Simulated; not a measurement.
## Mn3GeC: which magnetic order is lowest

Aim: find out whether Mn3GeC carries moments, and which collinear order costs least.

Calculated with an electronic-structure code; PBEsol; plane-wave spin-polarised DFT, collinear, PAW, self-consistent single point; PAW set soft_1.

### 1. Starting point

Symmetry: Pm-3m, No. 221, cubic system. Conventional cell: a = 3.793 Å, b = 3.793 Å, c = 3.793 Å, α = 90.00°, β = 90.00°, γ = 90.00°. Mn has 2 C at 1.90 Å and 4 Ge at 2.68 Å and 8 Mn at 2.68 Å nearest. Ge has 12 Mn at 2.68 Å nearest. Nearest to C lie 6 Mn at 1.90 Å. Farther neighbours are not listed.

### 2. Start 1: ferro +++

The density is converged from the given moments; the state reached depends on that start.

All moments start parallel, the simplest order.

The input, input.yaml:

```yaml
crystal:
  lattice:
    - [3.793362, 0.0, 0.0]
    - [0.0, 3.793362, 0.0]
    - [0.0, 0.0, 3.793362]
  atoms:
    - { symbol: Mn, position: [0.5, 0.0, 0.5], spin: 3.5 }
    - { symbol: Mn, position: [0.0, 0.5, 0.5], spin: 3.5 }
    - { symbol: Mn, position: [0.5, 0.5, 0.0], spin: 3.5 }
    - { symbol: Ge, position: [0.0, 0.0, 0.0] }
    - { symbol: C, position: [0.5, 0.5, 0.5] }
magnetization:
  spin_polarized: true
kpoints:
  mp_grid: { grid: [10, 10, 10] }
hamiltonian:
  xc: pbesol
  pseudopotentials: { kind: paw, paw: { folder: soft_1 }, xc_functional: pbe }
scf:
  occupations: { method: fermi_dirac, width: 0.1 }
  lower_state_search: "off"
checkpoint:
  write: ground.run
  compress: false
  write_wavefunctions: false
  write_every: 100000
output:
  write_density: true
  write_potential: true
  elf: true
  volumetric_format: npy
```

Launch:

```console
> dft run input.yaml --threads 4 --pin off --max-ram 8192MiB --backend cpu --events-out ev --progress --plain --runs-dir out
```

Numbers of over 12 decimals in the logs are rounded to 6 here.

The log of the run:

```text
Engine: dft, aarch64-unknown-linux-gnu
Pseudopotentials: kind: paw
Pseudopotential: Mn, paw, valence charge 15, recommended cutoff 420 eV (normal), soft_1/Mn.paw
Pseudopotential: Ge, paw, valence charge 14, recommended cutoff 420 eV (normal), soft_1/Ge.paw
Pseudopotential: C, paw, valence charge 4, recommended cutoff 420 eV (normal), soft_1/C.paw
Functional definition: PBEsol
  exchange = pbesol_x
  correlation = pbesol_c
Crystal: 5 atoms, lattice volume = 54.585 Å³
Basis set: ecut = 420 eV, 1045 PW (Γ)
Bands: 45, of which v1, the nominal top of the filled ones, is band 32 counted from 1 (31 counted from 0)
Symmetry: 48 space group operations
Space group: Pm-3m (ITA 221), of the structure as read, at distance tolerance 3.8e-5 Å
Magnetic group: BNS 221.92 (UNI 1594), of the structure as read, at distance tolerance 3.8e-5 Å
k-points: 56 of 1000
Non-local potential: Mn, projectors of the file, l = 0: 3, l = 1: 2, l = 2: 3, l = 3: 1
Non-local potential: Ge, projectors of the file, l = 0: 2, l = 1: 2, l = 2: 3, l = 3: 1
Non-local potential: C, projectors of the file, l = 0: 2, l = 1: 2, l = 2: 1
PAW form: soft (Blöchl's): semilocal exchange-correlation on the pseudo side does not see the compensation charge
PAW frozen core: Mn, regenerated for the run's functional, and the local potential with it (the file was generated under x = pbe(κ = 0.804, μ = 0.219515), c = pbe(β = 0.066725))
PAW frozen core: Ge, regenerated for the run's functional, and the local potential with it (the file was generated under x = pbe(κ = 0.804, μ = 0.219515), c = pbe(β = 0.066725))
PAW frozen core: C, regenerated for the run's functional, and the local potential with it (the file was generated under x = pbe(κ = 0.804, μ = 0.219515), c = pbe(β = 0.066725))
PAW one-centre angular grid: Mn, 590 points (default); XC on 64 Gauss nodes
PAW one-centre angular grid: Ge, 590 points (default); XC on 64 Gauss nodes
PAW one-centre angular grid: C, 110 points (default); XC on 64 Gauss nodes
Initial density: superposition of atomic densities (chi_scale 0.1, normalization cell, long waves kept (reshape's long-wave potential 0.00 eV rms))
Starting moments: Σ|m| = 10.5 μB on 3 of 5 sites
Initial wavefunctions: pseudopotential atomic-orbital guess
Functional: x = pbesol(κ = 0.804, μ = 0.123457), c = pbesol(β = 0.046)
SCF iter   1: F=—  HF=-16106.909230 eV  |F-HF|=—  |Δ(HF+E_count)|=         —  Δρ=7.42e-2 (↑5.65e-2 ↓7.42e-2)  dr2=5.23e0  dr2_m=1.53e0  M=7.593 μB ∫|m|=8.168 μB  β_m=0.30  ethr=3.10e-3  ⟨swp⟩=5.4  Hψ=17319  notcnv=0  defer=44
preconditioner: auto → Kerker (q_TF=auto, 2.794 Å⁻¹)  [metal: Δε(μ)=0.001 eV  Ē_g=14.037 eV  σ=0.100 eV  W_gap=0.00  n_scr=18 (ndim 8)  ℏωp=31.4 eV  f_vac=0.000  D(μ)=5.49/eV (n_scr^D=80)]
spin=Collinear: Kerker preconditioning applied to the charge; magnetization (m = ρ↑ − ρ↓) channel mixes plain (no charge-response kernel on spin).
SCF iter   2: F=—  HF=-16106.373744 eV  |F-HF|=—  |Δ(HF+E_count)|=   5.35e-1  Δρ=6.91e-2 (↑5.33e-2 ↓6.91e-2)  dr2=2.46e0  dr2_m=1.62e0  M=7.441 μB ∫|m|=8.098 μB  β_m=0.30  ethr=3.10e-3  ⟨swp⟩=2.0  Hψ=6937  notcnv=0  defer=277
Mixer restart at iter 2: flushing history
spin-set hold released at iteration 2 (the charge has settled, or the pull on large starting moments outlasts its swing): the magnetisation degrees of freedom join the quasi-Newton model from the next iteration; the mixer history was flushed
SCF iter   3: F=—  HF=-16106.337952 eV  |F-HF|=—  |Δ(HF+E_count)|=   3.58e-2  Δρ=6.23e-2 (↑5.15e-2 ↓6.23e-2)  dr2=1.19e0  dr2_m=1.51e0  M=6.869 μB ∫|m|=7.614 μB  β_m=0.39  ethr=3.10e-3  ⟨swp⟩=2.0  Hψ=5759  notcnv=0  defer=277
SCF iter   4: F=—  HF=-16106.710592 eV  |F-HF|=—  |Δ(HF+E_count)|=   3.73e-1  Δρ=4.22e-2 (↑4.22e-2 ↓4.16e-2)  dr2=1.70e-1  dr2_m=8.60e-1  M=5.228 μB ∫|m|=6.119 μB  β_m=0.56  ethr=1.89e-3  ⟨swp⟩=2.2  Hψ=6965  notcnv=0  defer=235
SCF iter   5: F=—  HF=-16107.111886 eV  |F-HF|=—  |Δ(HF+E_count)|=   4.01e-1  Δρ=1.56e-2 (↑1.56e-2 ↓1.27e-2)  dr2=1.88e-2  dr2_m=9.49e-2  M=3.468 μB ∫|m|=4.179 μB  β_m=0.79  ethr=2.70e-4  ⟨swp⟩=2.3  Hψ=8838  notcnv=0  defer=235
SCF iter   6: F=—  HF=-16107.154253 eV  |F-HF|=—  |Δ(HF+E_count)|=   4.24e-2  Δρ=3.53e-3 (↑2.61e-3 ↓3.53e-3)  dr2=7.45e-3  dr2_m=2.04e-3  M=2.984 μB ∫|m|=3.504 μB  β_m=0.72  ethr=2.99e-5  ⟨swp⟩=2.2  Hψ=9495  notcnv=0  defer=179
SCF iter   7: F=—  HF=-16107.147713 eV  |F-HF|=—  |Δ(HF+E_count)|=   6.54e-3  Δρ=2.03e-3 (↑2.03e-3 ↓1.40e-3)  dr2=2.62e-3  dr2_m=1.17e-3  M=2.977 μB ∫|m|=3.476 μB  β_m=0.76  ethr=1.18e-5  ⟨swp⟩=2.0  Hψ=8352  notcnv=0  defer=179
SCF iter   8: F=—  HF=-16107.148850 eV  |F-HF|=—  |Δ(HF+E_count)|=   1.14e-3  Δρ=1.84e-3 (↑1.62e-3 ↓1.84e-3)  dr2=4.43e-3  dr2_m=7.78e-5  M=2.958 μB ∫|m|=3.430 μB  β_m=0.73  ethr=4.16e-6  ⟨swp⟩=2.0  Hψ=7928  notcnv=0  defer=179
SCF iter   9: F=—  HF=-16107.148200 eV  |F-HF|=—  |Δ(HF+E_count)|=   6.50e-4  Δρ=4.94e-4 (↑4.94e-4 ↓2.64e-4)  dr2=1.69e-4  dr2_m=2.58e-5  M=2.935 μB ∫|m|=3.398 μB  β_m=0.71  ethr=4.16e-6  ⟨swp⟩=2.9  Hψ=9242  notcnv=0  defer=179
SCF iter  10: F=—  HF=-16107.148182 eV  |F-HF|=—  |Δ(HF+E_count)|=   1.74e-5  Δρ=2.37e-4 (↑2.37e-4 ↓1.41e-4)  dr2=5.98e-5  dr2_m=3.01e-6  M=2.937 μB ∫|m|=3.396 μB  β_m=0.86  ethr=2.68e-7  ⟨swp⟩=2.0  Hψ=5982  notcnv=0  defer=179
SCF iter  11: F=—  HF=-16107.148193 eV  |F-HF|=—  |Δ(HF+E_count)|=   1.13e-5  Δρ=1.47e-4 (↑1.47e-4 ↓4.23e-5)  dr2=1.23e-5  dr2_m=2.43e-6  M=2.937 μB ∫|m|=3.396 μB  β_m=0.87  ethr=9.50e-8  ⟨swp⟩=1.5  Hψ=5187  notcnv=0  defer=179
SCF iter  12: F=—  HF=-16107.148193 eV  |F-HF|=—  |Δ(HF+E_count)|=   7.12e-7  Δρ=1.75e-5 (↑1.30e-5 ↓1.75e-5)  dr2=1.97e-7  dr2_m=6.93e-8  M=2.936 μB ∫|m|=3.393 μB  β_m=0.93  ethr=1.96e-8  ⟨swp⟩=2.0  Hψ=5818  notcnv=0  defer=179
SCF iter  13: F=-16107.148193 eV  HF=-16107.148193 eV  |F-HF|=8.77e-9  |Δ(HF+E_count)|=   7.14e-8  Δρ=6.07e-6 (↑6.07e-6 ↓4.92e-6)  dr2=3.13e-8  dr2_m=5.94e-9  M=2.936 μB ∫|m|=3.393 μB  ethr=1.59e-10  ⟨swp⟩=8.4  Hψ=13169  notcnv=0
SCF 1 converged in 13 iterations: F = -16107.148193 eV  dr2 = 3.13e-8
  greatest PAW one-centre occupation: 1.001 electrons in one spin orbital (limit 2), on the Mn atom at site 0 (counted from 0), in its partial waves of l = 1
SCF converged after 13 iterations
Magnetization: 2.9356 μB (32.9678 up, 30.0322 down)
Absolute magnetization: 3.3909 μB (∫|ρ↑−ρ↓|, with the PAW one-centre terms)
Spin contamination: 0.0440 ħ² per cell (⟨S²⟩ above its minimum at these occupations)
Per-site moments (μB) at R_I (Å): [(0.901892, 0.782381), (0.901892, 0.782381), (0.901892, 0.782381), (-0.088684, 1.106454), (-0.089600, 0.782381)]
Free energy (F): -16107.148193 eV
Harris-Foulkes:  -16107.148193 eV  (|F-HF|=8.77e-9)
Internal energy: -16107.030219 eV  (E = F + TS)
E sigma→0 (E₀):  -16107.089206 eV
Entropy (-TS):   -0.117973 eV (-23.595 meV/atom)
Fermi energy:    17.295003 eV
--- Per-component energies (eV) ---
  E_band       = -607.758542
  E_kinetic    = 1148.267094
  E_local      = -7657.610478  (includes V_loc(G=0)·N_el)
  E_nonlocal   = 1620.799698
  E_hartree    = 3089.711563
  E_xc         = -448.326030
  E_vxc        = -547.774866  (∫ρ·V_xc dr)
  E_paw        = -5962.928037  (= ΣΔE_a)
  E_vpaw       = -1350.852065  (= ΣTr[D̂ρ^β])
  E_aug_tail   = 0.000300  (compensation charges beyond the density's cutoff)
  E_ewald      = -7898.392320
  E_core_change = 1.447990  (= ΣΔE_core)
  E_smearing   = -0.117973  (= −TS)
  E_closure    = 0.000000  (closes the sum)
  Σ components = -16107.148193   (vs F -16107.148193, Δ=0.00e0)
--- Band table (eV; the first three rows and the last of 112) ---
  k-point 0 ↑: bands = [... 28 lower, 16.2451, 16.2451, 16.7663, 16.7663, 17.9280, 18.0064, 18.0064, 18.0064, ... 9 higher]
  k-point 1 ↑: bands = [... 28 lower, 16.2599, 16.2599, 16.5108, 16.7676, 17.8701, 18.0065, 18.0408, 18.0408, ... 9 higher]
  k-point 2 ↑: bands = [... 28 lower, 16.1023, 16.2945, 16.2945, 16.7687, 17.7010, 18.0069, 18.1829, 18.1829, ... 9 higher]
  k-point 55 ↓: bands = [... 28 lower, 16.4008, 16.4008, 16.4008, 18.1680, 18.1680, 18.7392, 18.7392, 18.7392, ... 9 higher]
```

Run time: 7 s. Hardware: 4 threads of Arm Neoverse V1, shared host; peak memory 0.49 GiB.

Site moment by atom:

```csv
atom,site moment (μB)
Mn1,0.902
Mn2,0.902
Mn3,0.902
Ge4,-0.089
C5,-0.090
```

The run ends ferromagnetic, with moments up to 0.902 μB.

Spin density in the ac plane at fractional y = 0.500, with atoms of Mn and C within 0.2 Å of it.

Ten even steps from '0' (-0.1 e/Å³) to '9' (1.9 e/Å³), each cell a mean:
```
00000146310000
00000011100000
00000000000000
00000000000000
31000000000002
84100000000015
94100000000016
42000000000013
10000000000001
00000000000000
00000000000000
00000134310000
00000279620000
```
Columns run along a (3.8 Å), rows up along c (3.8 Å). Atoms in or near the plane, at fractional coordinates: Mn at (0.00, 0.50), Mn at (0.50, 0.00), C at (0.50, 0.50).

Valence density in the ac plane at fractional y = 0.500, with atoms of Mn and C within 0.2 Å of it. It is the smooth field of the valence electrons, not physical close to the nuclei.

Ten steps, logarithmic in the rise over the least value, from '_' (0 e/Å³) to '@' (25 e/Å³), each cell a mean:
```
______..--**%%@@%%++::______
________::==****++--..______
....____..::------::..____..
----......::::--::::....::--
##**==::::--------::::::==**
@@%%**--::--======--::--**%%
@@%%**------======--::==##@@
%%##==::::--====----::--++##
++==::....::------::....--==
..........::::--::..........
________..--++++==::..______
______..::++%%%%##++::______
______..--##@@@@%%**--______
```
Columns run along a (3.8 Å), rows up along c (3.8 Å). Atoms in or near the plane, at fractional coordinates: Mn at (0.00, 0.50), Mn at (0.50, 0.00), C at (0.50, 0.50).

ELF in the ac plane at fractional y = 0.500, with atoms of Mn and C within 0.2 Å of it. It is the smooth field of the valence electrons, not physical close to the nuclei.

Ten even steps from '0' (0.09) to '9' (0.77), each cell a mean:
```
22212589741122
12211245421222
11232222222211
22124666654112
65226987885135
98426831585258
98526820485258
76326975895136
43125788874113
11133233323211
12221134311221
22212478631122
12112699852112
```
Columns run along a (3.8 Å), rows up along c (3.8 Å). Atoms in or near the plane, at fractional coordinates: Mn at (0.00, 0.50), Mn at (0.50, 0.00), C at (0.50, 0.50).

### 3. Run 2 (ferri ++−)

Opposed moments come next; the k mesh has the same density, so that energies compare.

input.yaml, the sections that differ from step 2:

```yaml
crystal:
  lattice:
    - [3.793362, 0.0, 0.0]
    - [0.0, 3.793362, 0.0]
    - [0.0, 0.0, 3.793362]
  atoms:
    - { symbol: Mn, position: [0.5, 0.0, 0.5], spin: 3.5 }
    - { symbol: Mn, position: [0.0, 0.5, 0.5], spin: 3.5 }
    - { symbol: Mn, position: [0.5, 0.5, 0.0], spin: -3.5 }
    - { symbol: Ge, position: [0.0, 0.0, 0.0] }
    - { symbol: C, position: [0.5, 0.5, 0.5] }
# magnetization, kpoints, hamiltonian, scf, checkpoint: as in step 2
# output: removed
```

The log of the run:

```text
[...]
Crystal: 5 atoms, lattice volume = 54.585 Å³
Basis set: ecut = 420 eV, 1045 PW (Γ)
Bands: 45, of which v1, the nominal top of the filled ones, is band 32 counted from 1 (31 counted from 0)
Symmetry: 16 space group operations
[...]
k-points: 126 of 1000
[...]
Starting moments: Σ|m| = 10.5 μB on 3 of 5 sites
[...]
SCF iter   1: F=—  HF=-16107.244134 eV  |F-HF|=—  |Δ(HF+E_count)|=         —  Δρ=6.83e-2 (↑6.15e-2 ↓6.83e-2)  dr2=5.55e0  dr2_m=1.45e0  M=2.540 μB ∫|m|=8.199 μB  β_m=0.30  ethr=3.10e-3  ⟨swp⟩=5.3  Hψ=39022  notcnv=0  defer=179
[...]
SCF iter  20: F=-16107.037477 eV  HF=-16107.037477 eV  |F-HF|=2.87e-10  |Δ(HF+E_count)|=   2.80e-9  Δρ=1.24e-6 (↑1.22e-6 ↓1.24e-6)  dr2=8.95e-10  dr2_m=4.61e-10  M=0.451 μB ∫|m|=4.255 μB  ethr=1.77e-11  ⟨swp⟩=1.0  Hψ=28730  notcnv=0
SCF 1 converged in 20 iterations: F = -16107.037477 eV  dr2 = 8.95e-10
[...]
SCF converged after 20 iterations
an eigenvalue changed by more than its tolerance at an iteration that met the thresholds in force, so the SCF went on 1 time: the last check found none over its tolerance
Magnetization: 0.4508 μB (31.7254 up, 31.2746 down)
Absolute magnetization: 4.2581 μB (∫|ρ↑−ρ↓|, with the PAW one-centre terms)
[...]
Per-site moments (μB) at R_I (Å): [(0.967577, 0.782381), (0.967577, 0.782381), (-1.501151, 0.782381), (-0.021107, 1.106454), (-0.017875, 0.782381)]
Free energy (F): -16107.037477 eV
[...]
Internal energy: -16106.881067 eV  (E = F + TS)
E sigma→0 (E₀):  -16106.959272 eV
Entropy (-TS):   -0.156410 eV (-31.282 meV/atom)
Fermi energy:    17.321680 eV
[...]
```

The job ended after 20 s (4 threads; peak memory 0.68 GiB).

Site moment by atom:

```csv
atom,site moment (μB)
Mn1,0.97
Mn2,0.97
Mn3,-1.50
Ge4,-0.02
C5,-0.02
```

The run ends ferrimagnetic, with moments up to 1.50 μB, 22.1 meV an atom above the first run in free energy.

### 4. Run 3 (antiferro q=(1/2,1/2,1/2) +−+−+−)

Wavevectors q are in fractions of the reciprocal vectors of the first cell as typed.

The cell is doubled to 10 atoms to hold this order.

input.yaml, the sections that differ from step 3:

```yaml
crystal:
  lattice:
    - [7.586724, 0.0, 0.0]
    - [3.793362, 3.793362, 0.0]
    - [3.793362, 0.0, 3.793362]
  atoms:
    - { symbol: Mn, position: [0.0, 0.0, 0.5], spin: 3.5 }
    - { symbol: Mn, position: [0.5, 0.0, 0.5], spin: -3.5 }
    - { symbol: Mn, position: [0.5, 0.5, 0.5], spin: 3.5 }
    - { symbol: Mn, position: [0.0, 0.5, 0.5], spin: -3.5 }
    - { symbol: Mn, position: [0.0, 0.5, 0.0], spin: 3.5 }
    - { symbol: Mn, position: [0.5, 0.5, 0.0], spin: -3.5 }
    - { symbol: Ge, position: [0.0, 0.0, 0.0] }
    - { symbol: Ge, position: [0.5, 0.0, 0.0] }
    - { symbol: C, position: [0.75, 0.5, 0.5] }
    - { symbol: C, position: [0.25, 0.5, 0.5] }
kpoints:
  mp_grid: { grid: [5, 10, 10] }
# magnetization, hamiltonian, scf, checkpoint: as in step 3
```

The log of the run:

```text
[...]
Crystal: 10 atoms, lattice volume = 109.170 Å³
Basis set: ecut = 420 eV, 2109 PW (Γ)
Bands: 89, of which v1, the nominal top of the filled ones, is band 63 counted from 1 (62 counted from 0)
Symmetry: 12 space group operations
[...]
k-points: 58 of 500
[...]
Starting moments: Σ|m| = 21 μB on 6 of 10 sites
[...]
Free energy (F): -32214.270244 eV
[...]
Internal energy: -32214.004992 eV  (E = F + TS)
E sigma→0 (E₀):  -32214.137618 eV
Entropy (-TS):   -0.265251 eV (-26.525 meV/atom)
Fermi energy:    17.326925 eV
[...]
[key lines of the parts left out:]
SCF converged after 14 iterations
Magnetization: 0.0000 μB (63.0000 up, 63.0000 down)
```

Run time: 14 s. Hardware: 4 threads; peak memory 1 GiB.

Site moment by atom:

```csv
atom,site moment (μB)
Mn1,1.11
Mn2,-1.11
Mn3,1.11
Mn4,-1.11
Mn5,1.11
Mn6,-1.11
Ge7,0.00
Ge8,0.00
C9,0.00
C10,0.00
```

The run ends antiferromagnetic, with moments up to 1.11 μB, 2.61 meV an atom above the first run in free energy.

(Part 1 of 2 ends here.)

[Logs and program files are shortened in this print: banners, set-up blocks, solver, clock and traceback lines can be left out without a mark of their own.]

[Logs are printed without paths, hosts, clocks, repeated set-up lines and the standing remarks that a program may print on its own settings, such as how far it seeks lower states.]

[Hosts, paths, dates, database ids (printed as entryN), source tags and the programs' standing remarks are cut or masked in the printed files.]

[Where a cell is said to come from a database of computed structures, the database is the Materials Project.]
